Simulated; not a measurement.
## Si2Mo (I4/mmm): free strain along b against strain, fitted and tested on a withheld row

The database entry behind the starting cell is an old determination (1927), so it need not match the best structure at ambient conditions.

System: Si2Mo (I4/mmm), 2 Si and 1 Mo in the cell. From the study “Si2Mo (I4/mmm): modes against uniaxial strain along c”.

Method: DFT PBEsol, scalar-relativistic, plane waves, PAW; PAW set soft_1. Settings shared by all rows: cutoff 420 eV. The PAW files were made for PBE; the program adapts parts of them to the functional of the run, but their partial waves stay those of PBE, an approximation that was not tested in this session. Only the zone centre was solved, so an instability at another wavevector cannot show here.

Stress is positive in compression; energies are extrapolated to zero smearing, and E0 is that at rest; the edges not held and the atoms are relaxed in each cell; all runs use 20×20×20 k points and Methfessel-Paxton smearing of 0.2 eV.

Computed values, one withheld:

```tsv
strain (%)	free strain along b (%)
-4	0.743
-3	0.550
-2	0.363
-1	0.179
0	0.000
1	?
2	-0.349
3	-0.519
4	-0.688
```

Q: What free strain along b should the row at strain = 1 % hold? Fit a suitable law to the other rows.

**Law.** A free edge answers a strain in proportion at first, so a cubic holds the ratio and its change. In symbols, y = c0 + c1 x + c2 x² + c3 x³, both in %, with free strain along b in %.

**Fit.** Least squares on 8 rows gives c0 = -2.9729e-5, c1 = -0.17749, c2 = 0.001723 and c3 = -8.5035e-5.

```tsv
strain (%)	computed	fit	computed − fit
-4	0.743	0.7429	0.0001
-3	0.550	0.5502	-0.0002
-2	0.363	0.3625	0.0005
-1	0.179	0.1793	-0.0003
0	0.000	0.0000	0.0000
2	-0.349	-0.3488	-0.0002
3	-0.519	-0.5193	0.0003
4	-0.688	-0.6879	-0.0001
```

At zero strain the ratio is −c1 = 0.177, the Poisson ratio for this pair of directions.

**Prediction.** At strain = 1 % the law predicts -0.1759 %. The computed value is -0.176 %, within one unit of its last digit of the prediction. The row lies between fitted rows, so this is an interpolation. The miss is of the size of the rounding of the printed values.

Measured cost of this study's runs, whether or not they are used above (PBEsol, Si2Mo, 3 atoms, cutoff 420 eV), all on 4 threads of Arm Neoverse V1, shared host:

| run | k-mesh | runs | wall time |
| --- | --- | --- | --- |
| cell relaxation | 18×18×18 | 1 | 19 s |
| cell relaxation | 20×20×20 | 9 | 20 to 33 s each |
| DFPT phonons | 20×20×20 | 9 | 81 to 93 s each |

[Logs are printed without paths, hosts, clocks, repeated set-up lines and the standing remarks that a program may print on its own settings, such as how far it seeks lower states.]

[Hosts, paths, dates, database ids (printed as entryN), source tags and the programs' standing remarks are cut or masked in the printed files.]
